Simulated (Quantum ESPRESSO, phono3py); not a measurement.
# MgO (Fm-3m): thermal conductivity from displaced supercells, part 2 of 2

Wanted: κ(T) of MgO with its sensitivity to mesh, solver and scattering.

Measurements to reproduce:
- thermal conductivity 60 W/m/K near room temperature (given in “Combining the AFLOW GIBBS and Elastic Libraries to efficiently and robustly screen thermo-mechanical properties of solids”, 2017, arXiv:1611.05714)
- thermal conductivity 60 W/m/K near room temperature (given in “Predicting the lattice thermal conductivity of solids by solving the Boltzmann transport equation: AFLOW - AAPL an automated, accurate and efficient framework”, 2017, arXiv:1611.05481)

Quantum ESPRESSO 7.5 and phono3py 4.10.0; DFT LDA, scalar-relativistic, plane waves, GBRV ultrasoft pseudopotentials (the session's first sound run).

So far, κ at 300 K (W/m/K): step 11 (relaxation-time solution, third order supercell 3×3×3, pair …) 61.1; step 12 (isotopes none) 72.8; step 13 (q-mesh of the transport sums 5×5×5) 69.9.

The database entry behind the starting cell differs from later determinations by our own check (about 0.1 % long), so it need not match the best structure at ambient conditions.

## (14) Another q-mesh, third order supercell 3×3×3, pair cutoff 3.754 Å (run 2)

File phono3py.yaml:

```yaml
phono3py:
  version: "4.10.0"
  frequency_unit_conversion_factor: 15.633302
  symmetry_tolerance: 1.00000e-05

physical_unit:
  atomic_mass: "AMU"
  length: "angstrom"
  force: "eV/angstrom"

space_group:
  type: "Fm-3m"
  number: 225
  Hall_symbol: "-F 4 2 3"

primitive_matrix:
- [  1.000000000000000,  0.000000000000000,  0.000000000000000 ]
- [  0.000000000000000,  1.000000000000000,  0.000000000000000 ]
- [  0.000000000000000,  0.000000000000000,  1.000000000000000 ]

supercell_matrix:
- [   3,   0,   0 ]
- [   0,   3,   0 ]
- [   0,   0,   3 ]

# [primitive_cell block left out]
unit_cell:
  lattice:
  - [     0.000000000000000,     2.081000000000000,     2.081000000000000 ] # a
  - [     2.081000000000000,     0.000000000000000,     2.081000000000000 ] # b
  - [     2.081000000000000,     2.081000000000000,     0.000000000000000 ] # c
  points:
  - symbol: Mg # 1
    coordinates: [  0.000000000000000,  0.000000000000000,  0.000000000000000 ]
    mass: 24.305000
    reduced_to: 1
  - symbol: O # 2
    coordinates: [  0.500000000000000,  0.500000000000000,  0.500000000000000 ]
    mass: 15.999400
    reduced_to: 2

# [supercell block left out]
phonon_supercell_matrix:
- [   3,   0,   0 ]
- [   0,   3,   0 ]
- [   0,   0,   3 ]

# [phonon_primitive_cell block left out]
# [phonon_supercell block left out]
nac:
  born_effective_charge:
  - # 1 (Mg)
    - [  1.971350000000000,  0.000000000000000,  0.000000000000000 ]
    - [  0.000000000000000,  1.971350000000000,  0.000000000000000 ]
    - [  0.000000000000000,  0.000000000000000,  1.971350000000000 ]
  - # 2 (O)
    - [ -1.971350000000000,  0.000000000000000,  0.000000000000000 ]
    - [  0.000000000000000, -1.971350000000000,  0.000000000000000 ]
    - [  0.000000000000000,  0.000000000000000, -1.971350000000000 ]
  dielectric_constant:
    - [  3.187400000000000,  0.000000000000000,  0.000000000000000 ]
    - [  0.000000000000000,  3.187400000000000,  0.000000000000000 ]
    - [  0.000000000000000,  0.000000000000000,  3.187400000000000 ]
  unit_conversion_factor: 14.399652
```

Run with:

```console
$ phono3py phono3py.yaml --mesh 9 9 9 --br --isotope --ts 100 300 600
```

Run time: 1.9 s. Hardware: 8 threads of Arm Neoverse N1, shared host.

W/m/K. Kappa, by row:

```csv
T (K),xx,yy,zz,yz,xz,xy
100,202.9,202.9,202.9,0,0,0
300,59,59,59,0,0,0
600,32.47,32.47,32.47,0,0,0
```

κ at 300 K goes from 61.1 in the base run to 59 W/(m K).

## (15) Another q-mesh, third order supercell 3×3×3, pair cutoff 3.754 Å (run 3)

phono3py.yaml is that of step 14.

Run with:

```console
$ phono3py phono3py.yaml --mesh 13 13 13 --br --isotope --ts 100 300 600
```

Wall time 6 s (8 threads).

κ at 300 K goes from 61.1 in the base run to 59.3 W/(m K).

## (16) Another q-mesh, third order supercell 3×3×3, pair cutoff 3.754 Å (run 4)

phono3py.yaml is that of step 15.

Run with:

```console
$ phono3py phono3py.yaml --mesh 17 17 17 --br --isotope --ts 100 300 600
```

Wall time 22 s (8 threads).

κ at 300 K goes from 61.1 in the base run to 61.2 W/(m K).

## (17) Another q-mesh, third order supercell 3×3×3, pair cutoff 3.754 Å (run 5)

phono3py.yaml is that of step 16.

Run with:

```console
$ phono3py phono3py.yaml --mesh 23 23 23 --br --isotope --ts 100 300 600
```

Wall time 2.1 min (8 threads).

κ at 300 K goes from 61.1 in the base run to 61.4 W/(m K).

## (18) Another q-mesh, third order supercell 3×3×3, pair cutoff 3.754 Å (run 6)

phono3py.yaml is that of step 17.

Run with:

```console
$ phono3py phono3py.yaml --mesh 29 29 29 --br --isotope --ts 100 300 600
```

Elapsed: 8 min, on 8 threads; 60 min of CPU time.

W/m/K. Kappa, by row:

| T (K) | xx | yy | zz | yz | xz | xy |
| --- | --- | --- | --- | --- | --- | --- |
| 100 | 273.6 | 273.6 | 273.6 | 0 | 0 | 0 |
| 300 | 61.19 | 61.19 | 61.19 | 0 | 0 | 0 |
| 600 | 32.55 | 32.55 | 32.55 | 0 | 0 | 0 |

κ at 300 K goes from 61.1 in the base run to 61.2 W/(m K).

## (19) Mesh convergence

This step: DFT LDA, scalar-relativistic, plane waves, GBRV ultrasoft pseudopotentials (phono3py 4.10.0).

Series, by row:

```csv
mesh points along each axis,kappa at 100 K (W/m/K),kappa at 300 K (W/m/K),kappa at 600 K (W/m/K),seconds
5,113.7,69.89,40.77,1.31
9,202.9,59,32.47,1.94
13,232.7,59.33,32.01,6.02
17,258.6,61.17,32.62,22.38
23,272.2,61.39,32.64,123.6
29,273.6,61.19,32.55,478.6
```

## (20) Boundary scattering, third order supercell 3×3×3, pair cutoff 3.754 Å

A boundary term v/L is added to each rate, a simple model of grains or a thin sample.

This step: DFT LDA, scalar-relativistic, plane waves, GBRV ultrasoft pseudopotentials; phono3py on Quantum ESPRESSO's forces (phono3py 4.10.0).

phono3py.yaml is that of step 18.

Run with:

```console
$ phono3py phono3py.yaml --mesh 25 25 25 --br --isotope --boundary-mfp 1 --ts 100 150 200 300 400 500 600 800
```

Run time: 3.3 min. Hardware: 8 threads.

This step gave:

| Item | Value |
| --- | --- |
| κ at 300 K | 53.88 W/m/K |
| κ xx, yy, zz at 300 K | 53.88, 53.88, 53.88 W/m/K |

W/m/K. Kappa, by row:

```
T (K)     xx     yy     zz  yz  xz  xy
  100  115.7  115.7  115.7   0   0   0
  150  89.63  89.63  89.63   0   0   0
  200   72.9   72.9   72.9   0   0   0
  300  53.88  53.88  53.88   0   0   0
  400  42.91  42.91  42.91   0   0   0
  500  35.68  35.68  35.68   0   0   0
  600  30.54  30.54  30.54   0   0   0
  800  23.71  23.71  23.71   0   0   0
```

κ at 300 K goes from 61.1 in the base run to 53.9 W/(m K).

## (21) Boundary scattering, third order supercell 3×3×3, pair cutoff 3.754 Å (run 2)

phono3py.yaml is that of step 20.

Run with:

```console
$ phono3py phono3py.yaml --mesh 25 25 25 --br --isotope --boundary-mfp 10 --ts 100 150 200 300 400 500 600 800
```

Elapsed: 3.3 min, on 8 threads; 25 min of CPU time.

Numbers from this step:

- κ at 300 K: 59.68 W/m/K
- κ xx, yy, zz at 300 K: 59.68, 59.68, 59.68 W/m/K

W/m/K. Kappa, by row:

```csv
T (K),xx,yy,zz,yz,xz,xy
100,202.8,202.8,202.8,0,0,0
150,117.5,117.5,117.5,0,0,0
200,86.59,86.59,86.59,0,0,0
300,59.68,59.68,59.68,0,0,0
400,46.28,46.28,46.28,0,0,0
500,37.93,37.93,37.93,0,0,0
600,32.16,32.16,32.16,0,0,0
800,24.69,24.69,24.69,0,0,0
```

κ at 300 K goes from 61.1 in the base run to 59.7 W/(m K).

## (22) Direct solution of the linearised equation, third order supercell 3×3×3, pair cutoff 3.754 Å

Solving the linearised equation directly keeps the heat that normal processes pass on between modes; it is dearer, so the mesh may be smaller.

phono3py.yaml is that of step 21.

Run with:

```console
$ phono3py phono3py.yaml --mesh 19 19 19 --lbte --isotope --ts 100 300 600
```

Run time: 7.2 min. Hardware: 8 threads; 12 min of CPU time.

This step gave:

* κ at 300 K: 68.88 W/m/K
* κ xx, yy, zz at 300 K: 68.88, 68.88, 68.88 W/m/K

W/m/K. Kappa, by row:

```
T (K)     xx     yy     zz  yz  xz  xy  RTA mean
  100  291.1  291.1  291.1   0   0   0     267.9
  300  68.88  68.88  68.88   0   0   0     62.03
  600  36.95  36.95  36.95   0   0   0     33.01
```

On this mesh the direct solution gives 68.9 W/(m K) at 300 K; the base run used another mesh, so the two can't be set side by side.

For the κ at 300 K, step 11 gave 61.1 W/m/K; this run, with q-mesh of the transport sums 19×19×19 and solver LBTE, gives 68.9 W/m/K (+13 %).

## (23) Adding coherences, third order supercell 3×3×3, pair cutoff 3.754 Å

Close branches can carry heat by tunnelling between them, which the particle picture leaves out.

phono3py.yaml is that of step 22.

Run with:

```console
$ phono3py phono3py.yaml --mesh 25 25 25 --br --isotope --tt smm19 --ts 100 150 200 300 400 500 600 800
```

Run time: 3.6 min. Hardware: 8 threads.

This step gave:

| Property | Result |
| --- | --- |
| κ at 300 K | 61.3 W/m/K |
| κ xx, yy, zz at 300 K | 61.3, 61.3, 61.3 W/m/K |

W/m/K. Kappa, by row:

```
T (K)     xx     yy     zz  yz  xz  xy  intra mean  inter mean
  100  272.9  272.9  272.9   0   0   0       272.8     0.06498
  150  130.4  130.4  130.4   0   0   0       130.3     0.08811
  200  91.34  91.34  91.34   0   0   0       91.21      0.1326
  300   61.3   61.3   61.3   0   0   0       61.09      0.2104
  400  47.24  47.24  47.24   0   0   0       46.97      0.2697
  500  38.66  38.66  38.66   0   0   0       38.34       0.316
  600   32.8   32.8   32.8   0   0   0       32.44      0.3538
  800  25.26  25.26  25.26   0   0   0       24.85      0.4133
```

κ at 300 K goes from 61.1 in the base run to 61.3 W/(m K).

## (24) Gaussian smearing, third order supercell 3×3×3, pair cutoff 3.754 Å

A Gaussian replaces the tetrahedron method for energy conservation; its width must match the mesh.

phono3py.yaml is that of step 23.

Run with:

```console
$ phono3py phono3py.yaml --mesh 25 25 25 --br --isotope --sigma 0.01 --ts 100 300 600
```

The job ended after 3.1 min (8 threads).

Numbers from this step:

```
κ at 300 K            : 60.05 W/m/K
κ xx, yy, zz at 300 K : 60.05, 60.05, 60.05 W/m/K
```

W/m/K. Kappa, by row:

```csv
T (K),xx,yy,zz,yz,xz,xy
100,242.2,242.2,242.2,0,0,0
300,60.05,60.05,60.05,0,0,0
600,32.48,32.48,32.48,0,0,0
```

With a width of 0.01 THz κ at 300 K is 60.0 W/(m K), -1.7 % from the tetrahedron value.

## (25) Gaussian smearing, third order supercell 3×3×3, pair cutoff 3.754 Å (run 2)

phono3py.yaml is that of step 24.

Run with:

```console
$ phono3py phono3py.yaml --mesh 25 25 25 --br --isotope --sigma 0.1 --ts 100 300 600
```

Elapsed: 3.1 min, on 8 threads; 24 min of CPU time.

This step gave:

* κ at 300 K: 60.58 W/m/K
* κ xx, yy, zz at 300 K: 60.58, 60.58, 60.58 W/m/K

With a width of 0.1 THz κ at 300 K is 60.6 W/(m K), -0.8 % from the tetrahedron value.

## (26) Two-phonon phase space, third order supercell 3×3×3, pair cutoff 3.754 Å

The two-phonon density of states counts the channels open to a mode, without matrix elements.

phono3py.yaml is that of step 25.

Run with:

```console
$ phono3py phono3py.yaml --mesh 29 29 29 --jdos --gp 0 --num-freq-points 80
```

It took 2 s on 8 threads.

Table of joint density of states at Gamma by frequency; read off at these points:

| frequency (THz) | absorption class (1/THz) | decay class (1/THz) |
| --- | --- | --- |
| 0.0 | 0 | 0 |
| 1.1 | 4.84 | 7.0e-4 |
| 2.2 | 3.24 | 0.00379 |
| 3.3 | 4.58 | 0.00969 |
| 3.8 | 5.28 | 0.0129 |
| 4.9 | 3.53 | 0.0221 |
| 6.0 | 2.21 | 0.0336 |
| 7.1 | 1.71 | 0.0473 |
| 8.2 | 1.40 | 0.0646 |
| 9.3 | 0.608 | 0.0847 |
| 10.4 | 0.402 | 0.110 |
| 11.5 | 0.282 | 0.14 |
| 12.6 | 0.215 | 0.178 |
| 14.2 | 0.146 | 0.297 |
| 15.3 | 0.11 | 0.443 |
| 16.4 | 0.0794 | 0.684 |
| 17.5 | 0.0532 | 1.32 |
| 18.6 | 0.0312 | 1.36 |
| 19.6 | 0.0140 | 1.72 |
| 20.7 | 0 | 2.06 |
| 22.4 | 0 | 2.52 |
| 23.5 | 0 | 2.54 |
| 24.6 | 0 | 2.73 |
| 25.6 | 0 | 4.80 |
| 26.7 | 0 | 4.68 |
| 27.8 | 0 | 1.85 |
| 28.9 | 0 | 1.42 |
| 30.6 | 0 | 2.01 |
| 31.6 | 0 | 0.815 |
| 32.7 | 0 | 0.618 |
| 33.8 | 0 | 0.241 |
| 34.9 | 0 | 0.120 |
| 36.0 | 0 | 0.0877 |
| 37.1 | 0 | 0.0725 |
| 38.2 | 0 | 0.0610 |
| 39.8 | 0 | 0.0456 |
| 40.9 | 0 | 0.0348 |
| 42.0 | 0 | 0.0227 |
| 43.1 | 0 | 0 |

Distinct peaks of the joint density of states at Gamma (absorption class) stand at 1.1 and 3.8 THz; the one at 3.82 THz is strongest.

## (27) Without the dipole term, third order supercell 3×3×3, pair cutoff 3.754 Å

Dropping the dipole term tests how much its part of the interpolation matters for κ.

phono3py.yaml is that of step 26.

Run with:

```console
$ phono3py phono3py.yaml --mesh 25 25 25 --br --isotope --nonac --ts 100 300 600
```

Elapsed: 3.7 min, on 8 threads; 28 min of CPU time.

This step gave:

| Quantity | Value |
| --- | --- |
| κ at 300 K | 72.51 W/m/K |
| κ xx, yy, zz at 300 K | 72.51, 72.51, 72.51 W/m/K |

W/m/K. Kappa, by row:

```
T (K)     xx     yy     zz  yz  xz  xy
  100  271.8  271.8  271.8   0   0   0
  300  72.51  72.51  72.51   0   0   0
  600  40.51  40.51  40.51   0   0   0
```

κ at 300 K goes from 61.1 to 72.5 W/(m K). Only the interpolation between the solved wavevectors changes, and the fewer these are, the more it matters.

## (28) A changed mass, third order supercell 3×3×3, pair cutoff 3.754 Å

Changing one mass at fixed force constants separates the effect of mass from that of bonding.

phono3py.yaml is that of step 27.

Run with:

```console
$ phono3py phono3py.yaml --mesh 25 25 25 --br --mass 24.305 19.999 --ts 100 300 600
```

The job ended after 3.2 min (8 threads; 25 min of CPU time).

Numbers from this step:

| Property | Result |
| --- | --- |
| κ at 300 K | 93.06 W/m/K |
| κ xx, yy, zz at 300 K | 93.06, 93.06, 93.06 W/m/K |

W/m/K. Kappa, by row:

```csv
T (K),xx,yy,zz,yz,xz,xy
100,369.7,369.7,369.7,0,0,0
300,93.06,93.06,93.06,0,0,0
600,46.94,46.94,46.94,0,0,0
```

Without isotope scattering in either run, κ at 300 K goes from 72.8 to 93.1 W/(m K).

## (29) Mass disorder, third order supercell 3×3×3, pair cutoff 3.754 Å

A typed mass variance takes the place of the natural one on the sites of one element, as a model of more or less disorder.

phono3py.yaml is that of step 28.

Run with:

```console
$ phono3py phono3py.yaml --mesh 25 25 25 --br --isotope --mv 0.0007399 0.001 --ts 100 150 200 300 400 500 600 800
```

Run time: 3.6 min. Hardware: 8 threads; 27 min of CPU time.

This step gave:

```
κ at 300 K            : 57.45 W/m/K
κ xx, yy, zz at 300 K : 57.45, 57.45, 57.45 W/m/K
```

W/m/K. Kappa, by row:

```csv
T (K),xx,yy,zz,yz,xz,xy
100,259.8,259.8,259.8,0,0,0
150,123.8,123.8,123.8,0,0,0
200,85.93,85.93,85.93,0,0,0
300,57.45,57.45,57.45,0,0,0
400,44.39,44.39,44.39,0,0,0
500,36.45,36.45,36.45,0,0,0
600,31,31,31,0,0,0
800,23.94,23.94,23.94,0,0,0
```

κ at 300 K goes from 61.1 in the base run to 57.5 W/(m K).

## (30) An input with a fault, third order supercell 3×3×3, pair cutoff 3.754 Å

This input was changed on purpose, to see how the program answers.

phono3py.yaml is that of step 29.

Run with:

```console
$ phono3py phono3py.yaml --mesh 9 9 --br --ts 300
```

Elapsed: 0.62 s, on 8 threads.

The run ended with an error.

The fault put into the input: two mesh numbers.

## (31) Results

| Property | Result |
| --- | --- |
| κ at 300 K, RTA, natural isotopes, mesh 25×25×25 | 61.1 W/m/K |
| κ at 300 K, RTA, pure, mesh 25×25×25 | 72.8 W/m/K |
| κ at 300 K, LBTE, mesh 19×19×19 | 68.9 W/m/K |
| κ at 300 K, with coherences, mesh 25×25×25 | 61.3 W/m/K |
| κ at 300 K, no dipole term, mesh 25×25×25 | 72.5 W/m/K |

In words: On these constants κ of MgO at 300 K is 61.1 W/(m K) in the base run, by relaxation time; smearing and coherences move that between 60.0 and 61.3. The full solution gives 68.9 W/(m K) (phono3py, mesh 19×19×19). The last step of the mesh series (23 to 29) moves κ at 300 K by -0.3 %, while the coarsest mesh gives 114 % of the densest value. Normal processes make 68 % of the three-phonon scattering at 300 K, weighting modes by their heat capacity. A boundary length of 1 µm leaves 88 % of κ at 300 K. A boundary length of 10 µm leaves 98 % of κ at 300 K. Scaling the mass of O by 1.25 at fixed force constants, a model exercise, multiplies the isotope-free κ by 1.28. A mass variance of 0.001 on the O sites, typed in place of the natural one, gives 94 % of the base value. A measured thermal conductivity near room temperature is 60 W/m/K (arXiv:1611.05714); the calculated 68.9 W/m/K differs by +15 %. The relaxed cell is 4 % smaller in volume than the database cell, which stiffens most phonons and usually raises κ; no run here tested that. Four-phonon, defect and boundary scattering, which are left out, would lower the calculated value; thermal expansion is left out too.

[Logs are printed without paths, hosts, clocks, repeated set-up lines and the standing remarks that a program may print on its own settings, such as how far it seeks lower states.]

[Hosts, paths, dates, database ids (printed as entryN), source tags and the programs' standing remarks are cut or masked in the printed files.]

[A step with changed settings may run another functional than the one named; its input shows which.]

[Of the runs on displaced cells, only some may be shown.]
